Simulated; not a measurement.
# Optical spectrum of CoSI, level by level, part 2 of 2

How far do the settings move the optical read-outs of CoSI?

DFT, PBE, plane-wave PAW, default files, scalar-relativistic, independent-particle optical response without local fields.

So far. Step 4 (Functional LDA): The strongest peak hardly moves (9.561 to 9.551 eV), at about the same cost.

## (6) Spin-orbit coupling

Does spin-orbit coupling matter here? It needs spinor wave functions, so it costs several times more.

This step: DFT, PBE, plane-wave PAW, default files, with spin-orbit coupling, independent-particle optical response without local fields.

Contents of input.yaml:

```yaml
crystal:
  lattice:
    - [3.529738235, 0.0007998858, 0.0]
    - [-1.7659757619, 3.0562038963, 0.0]
    - [0.0, 0.0, 29.1245309384]
  atoms:
    - { symbol: I, position: [0.3341595959, 0.6658404041, 0.2738795032] }
    - { symbol: Co, position: [0.000850196, -0.000850196, 0.3302130537] }
    - { symbol: S, position: [0.6674541781, 0.3325458219, 0.3668673026] }
  periodic: [true, true, false]
kpoints:
  mp_grid: { grid: [11, 11, 1] }
scf:
  occupations: { method: fermi_dirac, width: 0.1 }
hamiltonian:
  xc: pbe
  pseudopotentials: { kind: paw_fr }
magnetization:
  noncollinear: true
  spin_orbit: true
output:
  optics:
    e_range: [0, 12]
    de: 0.05
    sigma: 0.05
    drude_damping: 0.03
    nscf_kmesh: { grid: [21, 21, 1] }
    bands: { spectra_wanted_up_to: 12 }
```

Launch:

```
$ dft run input.yaml --threads 4 --pin off --max-ram 8192MiB --backend cpu --events-out ev --progress --plain --runs-dir out
```

Numbers of over 12 decimals in the logs are rounded to 6 here.

The program printed:

```text
Engine: dft, x86_64-unknown-linux-gnu
Pseudopotentials: kind: paw_fr
Pseudopotential: I, paw_fr, valence charge 17, recommended cutoff 420 eV (normal), I.paw#standard-fr
Pseudopotential: Co, paw_fr, valence charge 17, recommended cutoff 420 eV (normal), Co.paw#standard-fr
Pseudopotential: S, paw_fr, valence charge 6, recommended cutoff 420 eV (normal), S.paw#standard-fr
Functional definition: PBE
  parameter kappa = 0.804
  parameter beta = 0.066725
  exchange = pbe_x(kappa = kappa, mu = beta*pi^2/3)
  correlation = pbe_c(beta = beta)
non-collinear run that drives no moment, with spin-orbit: no starting moment large enough to seed its density (crystal.atoms[].spin), no starting occupations that ask for one, no magnetisation constraint and no magnetic field, so the semilocal B_xc is pinned to zero
Crystal: 3 atoms, lattice volume = 314.225 Å³
Basis set: ecut = 420 eV, 6079 PW (Γ)
Bands: 48, of which v1, the nominal top of the filled ones, is band 40 counted from 1 (39 counted from 0)
Symmetry: 2 space group operations + 2 with time reversal
Magnetic group: BNS 8.33 (UNI 40), of the structure as read, at distance tolerance 6.8e-5 Å
k-points: 36 of 121 (time reversal used)
Projection manifold: j_resolved (fully-relativistic pseudo-atomic orbitals)
Non-local potential: I, projectors of the file, l = 0: 2, l = 1: 4, l = 2: 4, l = 3: 4
Non-local potential: Co, projectors of the file, l = 0: 3, l = 1: 4, l = 2: 6, l = 3: 2
Non-local potential: S, projectors of the file, l = 0: 2, l = 1: 4, l = 2: 4
PAW form: soft (Blöchl's): semilocal exchange-correlation on the pseudo side does not see the compensation charge
PAW one-centre angular grid: I, 590 points (default); XC on 96 Gauss nodes
PAW one-centre angular grid: Co, 590 points (default); XC on 64 Gauss nodes
PAW one-centre angular grid: S, 110 points (default); XC on 64 Gauss nodes
Initial density: superposition of atomic densities (neutral atoms: chi_scale 0, normalization atom)
Initial wavefunctions: pseudopotential atomic-orbital guess
Functional: x = pbe(κ = 0.804, μ = 0.219515), c = pbe(β = 0.066725)
SCF iter   1: F=—  HF=-13546.798375 eV  |F-HF|=—  |Δ(HF+E_count)|=         —  Δρ=7.38e-2  dr2=3.10e1  dr2_m=0.00e0 (ungated)  ethr=3.10e-3  |M|=0.00e0 ∫|m|=0.00e0 μB  |m|>n=0.0e0 m-floor=0.0e0 τ_xc=0.0e0  β_m=1.00  ⟨swp⟩=21.4  Hψ=13936  notcnv=0
preconditioner: auto → LDOS  [metal: Δε(μ)=0.014 eV  Ē_g=8.209 eV  σ=0.100 eV  W_gap=0.03  n_scr=16 (ndim 8)  ℏωp=9.8 eV  f_vac=0.770  D(μ)=2.03/eV (n_scr^D=10)  β→1.0]
spin=Noncollinear: LDOS preconditioning applied to the charge; magnetization (m_x, m_y, m_z) channels mix plain (no charge-response kernel on spin).
SCF iter   2: F=—  HF=-13544.546329 eV  |F-HF|=—  |Δ(HF+E_count)|=    2.25e0  Δρ=3.63e-2  dr2=3.13e0  dr2_m=0.00e0 (ungated)  ethr=3.10e-3  |M|=0.00e0 ∫|m|=0.00e0 μB  |m|>n=0.0e0 m-floor=0.0e0 τ_xc=0.0e0  β_m=0.90  ⟨swp⟩=8.9  Hψ=4852  notcnv=0  defer=49
SCF iter   3: F=—  HF=-13544.760315 eV  |F-HF|=—  |Δ(HF+E_count)|=   2.14e-1  Δρ=1.50e-2  dr2=1.33e0  dr2_m=0.00e0 (ungated)  ethr=3.10e-3  |M|=0.00e0 ∫|m|=0.00e0 μB  |m|>n=0.0e0 m-floor=0.0e0 τ_xc=0.0e0  β_m=0.68  ⟨swp⟩=6.9  Hψ=3872  notcnv=0  defer=13
SCF iter   4: F=—  HF=-13544.628256 eV  |F-HF|=—  |Δ(HF+E_count)|=   1.32e-1  Δρ=2.85e-3  dr2=1.71e-2  dr2_m=0.00e0 (ungated)  ethr=3.10e-3  |M|=0.00e0 ∫|m|=0.00e0 μB  |m|>n=0.0e0 m-floor=0.0e0 τ_xc=0.0e0  β_m=0.78  ⟨swp⟩=3.5  Hψ=2583  notcnv=0  defer=2
SCF iter   5: F=—  HF=-13544.646492 eV  |F-HF|=—  |Δ(HF+E_count)|=   1.82e-2  Δρ=1.06e-3  dr2=4.05e-3  dr2_m=0.00e0 (ungated)  ethr=4.28e-5  |M|=0.00e0 ∫|m|=0.00e0 μB  |m|>n=0.0e0 m-floor=0.0e0 τ_xc=0.0e0  β_m=0.72  ⟨swp⟩=4.7  Hψ=4246  notcnv=0  defer=6
SCF iter   6: F=—  HF=-13544.646117 eV  |F-HF|=—  |Δ(HF+E_count)|=   3.75e-4  Δρ=2.01e-4  dr2=4.20e-4  dr2_m=0.00e0 (ungated)  ethr=1.01e-5  |M|=0.00e0 ∫|m|=0.00e0 μB  |m|>n=0.0e0 m-floor=0.0e0 τ_xc=0.0e0  β_m=0.68  ⟨swp⟩=3.1  Hψ=3451  notcnv=0  defer=4
SCF iter   7: F=—  HF=-13544.646132 eV  |F-HF|=—  |Δ(HF+E_count)|=   1.59e-5  Δρ=2.79e-4  dr2=1.67e-4  dr2_m=0.00e0 (ungated)  ethr=1.05e-6  |M|=0.00e0 ∫|m|=0.00e0 μB  |m|>n=0.0e0 m-floor=0.0e0 τ_xc=0.0e0  β_m=0.58  ⟨swp⟩=3.2  Hψ=3841  notcnv=0  defer=6
SCF iter   8: F=—  HF=-13544.646116 eV  |F-HF|=—  |Δ(HF+E_count)|=   1.67e-5  Δρ=4.68e-5  dr2=4.23e-6  dr2_m=0.00e0 (ungated)  ethr=4.17e-7  |M|=0.00e0 ∫|m|=0.00e0 μB  |m|>n=0.0e0 m-floor=0.0e0 τ_xc=0.0e0  β_m=0.72  ⟨swp⟩=2.8  Hψ=2504  notcnv=0  defer=4
SCF iter   9: F=—  HF=-13544.646130 eV  |F-HF|=—  |Δ(HF+E_count)|=   1.45e-5  Δρ=1.40e-5  dr2=1.67e-6  dr2_m=0.00e0 (ungated)  ethr=1.06e-8  |M|=0.00e0 ∫|m|=0.00e0 μB  |m|>n=0.0e0 m-floor=0.0e0 τ_xc=0.0e0  β_m=0.67  ⟨swp⟩=3.3  Hψ=4083  notcnv=0
SCF iter  10: F=—  HF=-13544.646096 eV  |F-HF|=—  |Δ(HF+E_count)|=   3.44e-5  Δρ=4.74e-6  dr2=6.00e-8  dr2_m=0.00e0 (ungated)  ethr=4.18e-9  |M|=0.00e0 ∫|m|=0.00e0 μB  |m|>n=0.0e0 m-floor=0.0e0 τ_xc=0.0e0  β_m=0.76  ⟨swp⟩=2.9  Hψ=3489  notcnv=0
SCF iter  11: F=—  HF=-13544.646097 eV  |F-HF|=—  |Δ(HF+E_count)|=   7.81e-7  Δρ=1.77e-6  dr2=9.20e-9  dr2_m=0.00e0 (ungated)  ethr=1.50e-10  |M|=0.00e0 ∫|m|=0.00e0 μB  |m|>n=0.0e0 m-floor=0.0e0 τ_xc=0.0e0  β_m=0.77  ⟨swp⟩=3.4  Hψ=4110  notcnv=0
SCF iter  12: F=—  HF=-13544.646097 eV  |F-HF|=—  |Δ(HF+E_count)|=   3.68e-8  Δρ=2.85e-7  dr2=5.17e-10  dr2_m=0.00e0 (ungated)  ethr=2.30e-11  |M|=0.00e0 ∫|m|=0.00e0 μB  |m|>n=0.0e0 m-floor=0.0e0 τ_xc=0.0e0  β_m=0.78  ⟨swp⟩=2.1  Hψ=2429  notcnv=0
SCF iter  13: F=—  HF=-13544.646097 eV  |F-HF|=—  |Δ(HF+E_count)|=   1.56e-9  Δρ=7.89e-8  dr2=1.30e-11  dr2_m=0.00e0 (ungated)  ethr=1.29e-12  |M|=0.00e0 ∫|m|=0.00e0 μB  |m|>n=0.0e0 m-floor=0.0e0 τ_xc=0.0e0  β_m=0.74  ⟨swp⟩=2.6  Hψ=2972  notcnv=0
SCF iter  14: F=-13544.646097 eV  HF=-13544.646097 eV  |F-HF|=6.55e-11  |Δ(HF+E_count)|=  2.84e-10  Δρ=3.22e-8  dr2=1.55e-12  dr2_m=0.00e0 (ungated)  ethr=1.00e-12  |M|=0.00e0 ∫|m|=0.00e0 μB  |m|>n=0.0e0 m-floor=0.0e0 τ_xc=0.0e0  ⟨swp⟩=14.1  Hψ=8377  notcnv=0
SCF 1 converged in 14 iterations: F = -13544.646097 eV  dr2 = 1.55e-12
[...]
NSCF: frozen V_eff on 121 k-points
```

Wall time 25 min (4 threads of AMD EPYC 7R43, shared host); peak memory 5.8 GiB.

The run was cut off at the time limit after its SCF cycle had converged; no result of it is taken.

## (7) Outcome

```yaml
static_polarisability_along_x: 13.3 Å
onset_0p5_absorbance_or_the_direct_gap_if_higher: 0.742 eV
strongest_absorbance_peak: 9.56 eV
peak_absorbance: 17.3 %
```

**Reading.** In the base run the highest peak of the absorbance is 17.3 % of normally incident light, at 9.56 eV (E ∥ x, up to 12 eV). Excitons and phonon-assisted transitions are missing, and so are local fields; PBE gaps are as a rule too small, which pulls the onset down and the polarisability up. In the base run ε includes the program's bounded estimate of what the bands above those summed add. The run has no spin polarisation. A start with parallel moments lost them; other magnetic orders weren't tried. Spin-orbit coupling is left out of the base run although heavy atoms are present. In the base run the cell is 29.1 Å high, and the in-plane polarisability is (ε − 1) times that height over 4π; a run in another cell uses its own height. Besides steps told in other documents, this task had 2 steps that ran out of time; those not told in a step above aren't shown.

[Logs are printed without paths, hosts, clocks, repeated set-up lines and the standing remarks that a program may print on its own settings, such as how far it seeks lower states.]

[Hosts, paths, dates, database ids (printed as entryN), source tags and the programs' standing remarks are cut or masked in the printed files.]
